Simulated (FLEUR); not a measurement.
# MnAs: cost and accuracy of all numerical settings together, part 2 of 3

Aim: see how far the moments and order energies of MnAs move with all numerical settings together, and what each rung costs.

FLEUR MaX-R8.1; PBE; all-electron FLAPW, Dirac cores, scalar-relativistic bands.

So far, largest spin moment in the muffin-tin sphere (μB): step 2 (rung 1 (Kmax 2.34 1/bohr, mesh 4×4×2), start ferro ++) 2.87; step 3 (rung 1 (Kmax 2.34 1/bohr, mesh 4×4×2), start antiferro +-) 2.97; step 4 (rung 2 (Kmax 2.88 1/bohr, mesh 6×6×6), start ferro ++) 3.36.

The database entry behind the starting cell differs from later determinations by our own check (0.1 to 0.3 % short, probably kX units), so it need not match the best structure at ambient conditions.

## Step 5: Rung 2 (Kmax 2.88 1/bohr, mesh 6×6×6), start antiferro +-

File inp.xml:

```
<?xml version="1.0" encoding="UTF-8" standalone="no"?>
<fleurInput fleurInputVersion="0.39">
   <comment>
      MnAs
   </comment>
   <calculationSetup>
      <cutoffs Kmax="2.88" Gmax="8.6" GmaxXC="8.6" numbands="0"/>
      <scfLoop itmax="90" minDistance="0.00002" maxIterBroyd="15" imix="Anderson" alpha="0.05" precondParam="0.0" spinf="2.0" sdNocoIR="T"/>
      <coreElectrons ctail="T" frcor="F" kcrel="0" coretail_lmax="0"/>
      <xcFunctional name="pbe" relativisticCorrections="F"/>
      <magnetism jspins="2"/>
      <soc l_soc="F" theta="0.0" phi="0.0" spav="F"/>
      <expertModes spex="0" secvar="F"/>
      <geometryOptimization l_f="F" forcealpha="1.0" forcemix="BFGS" epsdisp="0.00001" epsforce="0.00001"/>
      <ldaU l_linMix="F" mixParam="0.05" spinf="1.0"/>
   </calculationSetup>
   <cell>
      <bzIntegration valenceElectrons="60.0" mode="hist" fermiSmearingEnergy="0.00293995">
         <kPointListSelection listName="default-1"/>
         <xi:include xmlns:xi="http://www.w3.org/2001/XInclude" href="kpts.xml"> </xi:include>
      </bzIntegration>
      <xi:include xmlns:xi="http://www.w3.org/2001/XInclude" href="sym.xml"> </xi:include>
      <bulkLattice scale="1.0">
         <bravaisMatrix>
            <row-1>    7.0108839222282047     0.0000000000188973     0.0000000000000000</row-1>
            <row-2>   -3.5054419611141023     6.0716035796279417     0.0000000000000000</row-2>
            <row-3>    0.0000000000000000     0.0000000000000000    10.7544313750985996</row-3>
         </bravaisMatrix>
      </bulkLattice>
   </cell>
   <atomSpecies>
      <species name="Manganese 3.501" element="Mn" atomicNumber="25">
         <mtSphere radius="2.37" gridPoints="783" logIncrement="0.016"/>
         <atomicCutoffs lmax="6" lnonsphr="6"/>
         <electronConfig flipSpins="F">
            <coreConfig>(1s1/2) (2s1/2) (2p1/2) (2p3/2)</coreConfig>
            <valenceConfig>(3s1/2) (3p1/2) (3p3/2) (4s1/2) (3d3/2) (3d5/2)</valenceConfig>
            <stateOccupation state="(3d3/2)" spinUp="1.2505" spinDown="0.7495"/>
            <stateOccupation state="(3d5/2)" spinUp="3.0" spinDown="0.0"/>
         </electronConfig>
         <energyParameters s="4" p="4" d="3" f="4"/>
         <lo type="SCLO" l="0" n="3" eDeriv="0"/>
         <lo type="SCLO" l="1" n="3" eDeriv="0"/>
      </species>
      <species name="Manganese -3.501" element="Mn" atomicNumber="25">
         <mtSphere radius="2.37" gridPoints="783" logIncrement="0.016"/>
         <atomicCutoffs lmax="6" lnonsphr="6"/>
         <electronConfig flipSpins="F">
            <coreConfig>(1s1/2) (2s1/2) (2p1/2) (2p3/2)</coreConfig>
            <valenceConfig>(3s1/2) (3p1/2) (3p3/2) (4s1/2) (3d3/2) (3d5/2)</valenceConfig>
            <stateOccupation state="(3d3/2)" spinUp="0.7495" spinDown="1.2505"/>
            <stateOccupation state="(3d5/2)" spinUp="0.0" spinDown="3.0"/>
         </electronConfig>
         <energyParameters s="4" p="4" d="3" f="4"/>
         <lo type="SCLO" l="0" n="3" eDeriv="0"/>
         <lo type="SCLO" l="1" n="3" eDeriv="0"/>
      </species>
      <species name="Arsenic (As)" element="As" atomicNumber="33">
         <mtSphere radius="2.37" gridPoints="783" logIncrement="0.016"/>
         <atomicCutoffs lmax="6" lnonsphr="6"/>
         <electronConfig flipSpins="F">
            <coreConfig>(1s1/2) (2s1/2) (2p1/2) (2p3/2) (3s1/2) (3p1/2) (3p3/2)</coreConfig>
            <valenceConfig>(4s1/2) (3d3/2) (3d5/2) (4p1/2) (4p3/2)</valenceConfig>
            <stateOccupation state="(4p1/2)" spinUp="0.500000" spinDown="0.500000"/>
            <stateOccupation state="(4p3/2)" spinUp="1.000000" spinDown="1.000000"/>
         </electronConfig>
         <energyParameters s="4" p="4" d="3" f="4"/>
      </species>
   </atomSpecies>
   <atomGroups>
      <atomGroup species="Manganese 3.501">
         <relPos label="                   1">.0000000000 .0000000000 .0000000000</relPos>
         <force calculate="T" relaxXYZ="TTT"/>
      </atomGroup>
      <atomGroup species="Manganese -3.501">
         <relPos label="                   2">.0000000000 .0000000000 1.000/2.000</relPos>
         <force calculate="T" relaxXYZ="TTT"/>
      </atomGroup>
      <atomGroup species="Arsenic (As)">
         <relPos label="                   3">1.000/3.000 -1.000/3.000 1.000/4.000</relPos>
         <relPos label="                   4">-1.000/3.000 1.000/3.000 -1.000/4.000</relPos>
         <force calculate="T" relaxXYZ="TTT"/>
      </atomGroup>
   </atomGroups>
   <output dos="F" band="F" slice="F">
      <bandDOS minEnergy="-.5*Htr" maxEnergy="0.5*Htr" sigma="0.015" storeEVData="T"/>
      <plotting iplot="0" polar="F">
         <plot TwoD="T" vec1="  1.0  0.0  0.0" vec2="  0.0  1.0  0.0" vec3="  0.0  0.0  1.0" zero="  0.0  0.0  0.0" file="plot"/>
      </plotting>
      <moessbauerParams electricFieldGradient="F" isomerShift="F" coreHyperfine="F" valenceHyperfine="F"/>
   </output>
</fleurInput>
```

File crystal.txt:

```
MnAs
&input film=F cartesian=F /
3.70999999998  0.00000000001  0.00000000000
-1.85499999999  3.21295424802  0.00000000000
0.00000000000  0.00000000000  5.69100000000
1.8897261246
1.0 1.0 1.0

4
25 0.00000000000  0.00000000000  0.00000000000 : 3.501
25 0.00000000000  0.00000000000  0.50000000000 : -3.501
33 0.33333333333  0.66666666667  0.25000000000
33 0.66666666667  0.33333333333  0.75000000000

&kpt div1=6 div2=6 div3=6 gamma=T /
```

Launch:

```console
$ OMP_NUM_THREADS=1 inpgen -f crystal.txt > inpgen.log  # inp.xml is then edited as shown
$ OMP_NUM_THREADS=1 mpirun -n 4 fleur_MPI > fleur.log
```

What it wrote:

```text
[banner, memory and clock lines left out]
Welcome to FLEUR        (www.flapw.de)
      MaX-Release 8.1          (www.max-centre.eu)

 ========== k-point set info ==========
 Selected k-point list: default-1
 k-point list type: mesh
 0 x 0 x 0
 Number of k points: 36

 [... set-up left out ...]
 Iteration:     1   Distance:       6.84045346 me/bohr^3
 Iteration:     2   Distance:       6.49195890 me/bohr^3
 Iteration:     3   Distance:       5.18468870 me/bohr^3
 Iteration:     4   Distance:       2.68074505 me/bohr^3
 Iteration:     5   Distance:       2.46646421 me/bohr^3
[...]
<sumOfEigenvalues value="    -3954.6419159284">
               <coreElectrons value="-3908.2522450710"/>
               <valenceElectrons value="-46.3896708574"/>
            </sumOfEigenvalues>
         [... left out ...]
            <freeEnergy value="-6839.4094314828"/>
            <extrapolationTo0K value="-6839.4082111174"/>
         </totalEnergy>
         <densityConvergence units="me/bohr^3">
            <chargeDensity spin="1" distance="0.0000079579"/>
            <chargeDensity spin="2" distance="0.0000082045"/>
            <overallChargeDensity distance="0.0000124612"/>
            <spinDensity distance="0.0000102957"/>
         </densityConvergence>
      </iteration>
```

Run time: 14 s. Hardware: 4 MPI ranks of Arm Neoverse V1, shared host; peak memory 0.22 GiB.

Numbers from this step:

```
free energy                                                       : -186109.8117 eV
program's band gap on this mesh (in a metal only a level spacing) : 6.20e-9 eV
magnetization                                                     : 0 μB
final state                                                       : antiferromagnetic
largest moment                                                    : 3.153 μB
```

This start lies +92.7 meV a seeded atom from the first, a change of -2.3 meV since rung 1; its largest moment is 3.15 μB.

## Step 6: Rung 3 (Kmax 3.6 1/bohr, mesh 8×8×8), start ferro ++

The k list default-1 (kpts.xml, not shown) is a Γ-centred 8×8×8 mesh.

inp.xml, as its differences from that of step 5:

```diff
@@ -6,3 +6,3 @@
    <calculationSetup>
-      <cutoffs Kmax="2.88" Gmax="8.6" GmaxXC="8.6" numbands="0"/>
+      <cutoffs Kmax="3.6" Gmax="10.8" GmaxXC="10.8" numbands="0"/>
       <scfLoop itmax="90" minDistance="0.00002" maxIterBroyd="15" imix="Anderson" alpha="0.05" precondParam="0.0" spinf="2.0" sdNocoIR="T"/>
@@ -33,3 +33,3 @@
          <mtSphere radius="2.37" gridPoints="783" logIncrement="0.016"/>
-         <atomicCutoffs lmax="6" lnonsphr="6"/>
+         <atomicCutoffs lmax="8" lnonsphr="6"/>
          <electronConfig flipSpins="F">
@@ -44,18 +44,5 @@
       </species>
-      <species name="Manganese -3.501" element="Mn" atomicNumber="25">
-         <mtSphere radius="2.37" gridPoints="783" logIncrement="0.016"/>
-         <atomicCutoffs lmax="6" lnonsphr="6"/>
-         <electronConfig flipSpins="F">
-            <coreConfig>(1s1/2) (2s1/2) (2p1/2) (2p3/2)</coreConfig>
-            <valenceConfig>(3s1/2) (3p1/2) (3p3/2) (4s1/2) (3d3/2) (3d5/2)</valenceConfig>
-            <stateOccupation state="(3d3/2)" spinUp="0.7495" spinDown="1.2505"/>
-            <stateOccupation state="(3d5/2)" spinUp="0.0" spinDown="3.0"/>
-         </electronConfig>
-         <energyParameters s="4" p="4" d="3" f="4"/>
-         <lo type="SCLO" l="0" n="3" eDeriv="0"/>
-         <lo type="SCLO" l="1" n="3" eDeriv="0"/>
-      </species>
       <species name="Arsenic (As)" element="As" atomicNumber="33">
          <mtSphere radius="2.37" gridPoints="783" logIncrement="0.016"/>
-         <atomicCutoffs lmax="6" lnonsphr="6"/>
+         <atomicCutoffs lmax="8" lnonsphr="6"/>
          <electronConfig flipSpins="F">
@@ -72,5 +59,2 @@
          <relPos label="                   1">.0000000000 .0000000000 .0000000000</relPos>
-         <force calculate="T" relaxXYZ="TTT"/>
-      </atomGroup>
-      <atomGroup species="Manganese -3.501">
          <relPos label="                   2">.0000000000 .0000000000 1.000/2.000</relPos>
```

crystal.txt, as its differences from that of step 5:

```diff
@@ -10,3 +10,3 @@
 25 0.00000000000  0.00000000000  0.00000000000 : 3.501
-25 0.00000000000  0.00000000000  0.50000000000 : -3.501
+25 0.00000000000  0.00000000000  0.50000000000 : 3.501
 33 0.33333333333  0.66666666667  0.25000000000
@@ -14,2 +14,2 @@
 
-&kpt div1=6 div2=6 div3=6 gamma=T /
+&kpt div1=8 div2=8 div3=8 gamma=T /
```

What it wrote:

```text
[banner, memory and clock lines left out]
Welcome to FLEUR        (www.flapw.de)
      MaX-Release 8.1          (www.max-centre.eu)

 ========== k-point set info ==========
 Selected k-point list: default-1
 k-point list type: mesh
 0 x 0 x 0
 Number of k points: 52

 [... set-up left out ...]
 Iteration:     1   Distance:       7.34042372 me/bohr^3
 Iteration:     2   Distance:       6.22375760 me/bohr^3
 Iteration:     3   Distance:       4.98044726 me/bohr^3
 Iteration:     4   Distance:       2.00029125 me/bohr^3
 Iteration:     5   Distance:       1.70121332 me/bohr^3
[...]
<sumOfEigenvalues value="    -3950.8457232748">
               <coreElectrons value="-3906.1495598669"/>
               <valenceElectrons value="-44.6961634078"/>
            </sumOfEigenvalues>
         [... left out ...]
            <freeEnergy value="-6839.4997671072"/>
            <extrapolationTo0K value="-6839.4988786324"/>
         </totalEnergy>
         <densityConvergence units="me/bohr^3">
            <chargeDensity spin="1" distance="0.0000038342"/>
            <chargeDensity spin="2" distance="0.0000034015"/>
            <overallChargeDensity distance="0.0000058656"/>
            <spinDensity distance="0.0000042588"/>
         </densityConvergence>
      </iteration>
```

Run time: 40 s. Hardware: 4 MPI ranks; peak memory 0.23 GiB.

Numbers from this step:

```yaml
free_energy: -186112.2699 eV
program_s_band_gap_on_this_mesh_in_a_metal_only_a_level_spacing: 0 eV
magnetization: 6.484 μB
final_state: ferromagnetic, with opposed induced moments
largest_moment: 3.324 μB
```

The largest moment moves by -0.03 μB from rung 2, at 3.7 times its CPU time.

## Step 7: Rung 3 (Kmax 3.6 1/bohr, mesh 8×8×8), start antiferro +-

inp.xml, as its differences from that of step 6:

```diff
@@ -44,2 +44,15 @@
       </species>
+      <species name="Manganese -3.501" element="Mn" atomicNumber="25">
+         <mtSphere radius="2.37" gridPoints="783" logIncrement="0.016"/>
+         <atomicCutoffs lmax="8" lnonsphr="6"/>
+         <electronConfig flipSpins="F">
+            <coreConfig>(1s1/2) (2s1/2) (2p1/2) (2p3/2)</coreConfig>
+            <valenceConfig>(3s1/2) (3p1/2) (3p3/2) (4s1/2) (3d3/2) (3d5/2)</valenceConfig>
+            <stateOccupation state="(3d3/2)" spinUp="0.7495" spinDown="1.2505"/>
+            <stateOccupation state="(3d5/2)" spinUp="0.0" spinDown="3.0"/>
+         </electronConfig>
+         <energyParameters s="4" p="4" d="3" f="4"/>
+         <lo type="SCLO" l="0" n="3" eDeriv="0"/>
+         <lo type="SCLO" l="1" n="3" eDeriv="0"/>
+      </species>
       <species name="Arsenic (As)" element="As" atomicNumber="33">
@@ -59,2 +72,5 @@
          <relPos label="                   1">.0000000000 .0000000000 .0000000000</relPos>
+         <force calculate="T" relaxXYZ="TTT"/>
+      </atomGroup>
+      <atomGroup species="Manganese -3.501">
          <relPos label="                   2">.0000000000 .0000000000 1.000/2.000</relPos>
```

crystal.txt, as its differences from that of step 6:

```diff
@@ -10,3 +10,3 @@
 25 0.00000000000  0.00000000000  0.00000000000 : 3.501
-25 0.00000000000  0.00000000000  0.50000000000 : 3.501
+25 0.00000000000  0.00000000000  0.50000000000 : -3.501
 33 0.33333333333  0.66666666667  0.25000000000
```

What it wrote:

```text
[banner, memory and clock lines left out]
Welcome to FLEUR        (www.flapw.de)
      MaX-Release 8.1          (www.max-centre.eu)

 ========== k-point set info ==========
 Selected k-point list: default-1
 k-point list type: mesh
 0 x 0 x 0
 Number of k points: 68

 [... set-up left out ...]
 Iteration:     1   Distance:       6.84188842 me/bohr^3
 Iteration:     2   Distance:       6.11660480 me/bohr^3
 Iteration:     3   Distance:       5.34966583 me/bohr^3
 Iteration:     4   Distance:       2.36321464 me/bohr^3
 Iteration:     5   Distance:       1.86849405 me/bohr^3
[...]
<sumOfEigenvalues value="    -3950.9740687439">
               <coreElectrons value="-3906.2422677507"/>
               <valenceElectrons value="-44.7318009932"/>
            </sumOfEigenvalues>
         [... left out ...]
            <freeEnergy value="-6839.4917724302"/>
            <extrapolationTo0K value="-6839.4903051068"/>
         </totalEnergy>
         <densityConvergence units="me/bohr^3">
            <chargeDensity spin="1" distance="0.0000035060"/>
            <chargeDensity spin="2" distance="0.0000035474"/>
            <overallChargeDensity distance="0.0000046130"/>
            <spinDensity distance="0.0000053360"/>
         </densityConvergence>
      </iteration>
```

It took 57 s on 4 MPI ranks; peak memory 0.26 GiB; 3.8 min of CPU time.

Numbers from this step:

| Item | Value |
| --- | --- |
| free energy | -186112.0523 eV |
| program's band gap on this mesh (in a metal only a level spacing) | 1.60e-9 eV |
| magnetization | 0 μB |
| final state | antiferromagnetic |
| largest moment | 3.161 μB |

This start lies +108.8 meV a seeded atom from the first, a change of +16.1 meV since rung 2; its largest moment is 3.16 μB.

## Step 8: Rung 4 (Kmax 4.14 1/bohr, mesh 12×12×6), start ferro ++

The k list default-1 (kpts.xml, not shown) is a Γ-centred 12×12×6 mesh.

inp.xml, as its differences from that of step 7:

```diff
@@ -6,3 +6,3 @@
    <calculationSetup>
-      <cutoffs Kmax="3.6" Gmax="10.8" GmaxXC="10.8" numbands="0"/>
+      <cutoffs Kmax="4.14" Gmax="12.4" GmaxXC="12.4" numbands="0"/>
       <scfLoop itmax="90" minDistance="0.00002" maxIterBroyd="15" imix="Anderson" alpha="0.05" precondParam="0.0" spinf="2.0" sdNocoIR="T"/>
@@ -33,3 +33,3 @@
          <mtSphere radius="2.37" gridPoints="783" logIncrement="0.016"/>
-         <atomicCutoffs lmax="8" lnonsphr="6"/>
+         <atomicCutoffs lmax="10" lnonsphr="8"/>
          <electronConfig flipSpins="F">
@@ -44,18 +44,5 @@
       </species>
-      <species name="Manganese -3.501" element="Mn" atomicNumber="25">
-         <mtSphere radius="2.37" gridPoints="783" logIncrement="0.016"/>
-         <atomicCutoffs lmax="8" lnonsphr="6"/>
-         <electronConfig flipSpins="F">
-            <coreConfig>(1s1/2) (2s1/2) (2p1/2) (2p3/2)</coreConfig>
-            <valenceConfig>(3s1/2) (3p1/2) (3p3/2) (4s1/2) (3d3/2) (3d5/2)</valenceConfig>
-            <stateOccupation state="(3d3/2)" spinUp="0.7495" spinDown="1.2505"/>
-            <stateOccupation state="(3d5/2)" spinUp="0.0" spinDown="3.0"/>
-         </electronConfig>
-         <energyParameters s="4" p="4" d="3" f="4"/>
-         <lo type="SCLO" l="0" n="3" eDeriv="0"/>
-         <lo type="SCLO" l="1" n="3" eDeriv="0"/>
-      </species>
       <species name="Arsenic (As)" element="As" atomicNumber="33">
          <mtSphere radius="2.37" gridPoints="783" logIncrement="0.016"/>
-         <atomicCutoffs lmax="8" lnonsphr="6"/>
+         <atomicCutoffs lmax="10" lnonsphr="8"/>
          <electronConfig flipSpins="F">
@@ -72,5 +59,2 @@
          <relPos label="                   1">.0000000000 .0000000000 .0000000000</relPos>
-         <force calculate="T" relaxXYZ="TTT"/>
-      </atomGroup>
-      <atomGroup species="Manganese -3.501">
          <relPos label="                   2">.0000000000 .0000000000 1.000/2.000</relPos>
```

crystal.txt, as its differences from that of step 7:

```diff
@@ -10,3 +10,3 @@
 25 0.00000000000  0.00000000000  0.00000000000 : 3.501
-25 0.00000000000  0.00000000000  0.50000000000 : -3.501
+25 0.00000000000  0.00000000000  0.50000000000 : 3.501
 33 0.33333333333  0.66666666667  0.25000000000
@@ -14,2 +14,2 @@
 
-&kpt div1=8 div2=8 div3=8 gamma=T /
+&kpt div1=12 div2=12 div3=6 gamma=T /
```

What it wrote:

```text
[banner, memory and clock lines left out]
Welcome to FLEUR        (www.flapw.de)
      MaX-Release 8.1          (www.max-centre.eu)

 ========== k-point set info ==========
 Selected k-point list: default-1
 k-point list type: mesh
 12 x 12 x 6
 Number of k points: 76

 [... set-up left out ...]
 Iteration:     1   Distance:       7.37998715 me/bohr^3
 Iteration:     2   Distance:       6.20593226 me/bohr^3
 Iteration:     3   Distance:       4.93451337 me/bohr^3
 Iteration:     4   Distance:       2.03837084 me/bohr^3
 Iteration:     5   Distance:       1.62228254 me/bohr^3
[...]
<sumOfEigenvalues value="    -3949.0225763403">
               <coreElectrons value="-3905.2332286727"/>
               <valenceElectrons value="-43.7893476677"/>
            </sumOfEigenvalues>
         [... left out ...]
            <freeEnergy value="-6839.5082310622"/>
            <extrapolationTo0K value="-6839.5073490442"/>
         </totalEnergy>
         <densityConvergence units="me/bohr^3">
            <chargeDensity spin="1" distance="0.0000095691"/>
            <chargeDensity spin="2" distance="0.0000129664"/>
            <overallChargeDensity distance="0.0000154031"/>
            <spinDensity distance="0.0000167968"/>
         </densityConvergence>
      </iteration>
```

It took 2 min on 4 MPI ranks; peak memory 0.3 GiB.

Numbers from this step:

* free energy: -186112.5002 eV
* program's band gap on this mesh (in a metal only a level spacing): 0.005834 eV
* magnetization: 6.514 μB
* final state: ferromagnetic, with opposed induced moments
* largest moment: 3.336 μB

The largest moment moves by +0.01 μB from rung 3, at 3.0 times its CPU time.

(Continued in part 3 of 3.)

[Logs and program files are shortened in this print: banners, set-up blocks, solver, clock and traceback lines can be left out without a mark of their own.]

[Logs are printed without paths, hosts, clocks, repeated set-up lines and the standing remarks that a program may print on its own settings, such as how far it seeks lower states.]

[Hosts, paths, dates, database ids (printed as entryN), source tags and the programs' standing remarks are cut or masked in the printed files.]

[Where a cell is said to come from a database of computed structures, the database is the Materials Project.]
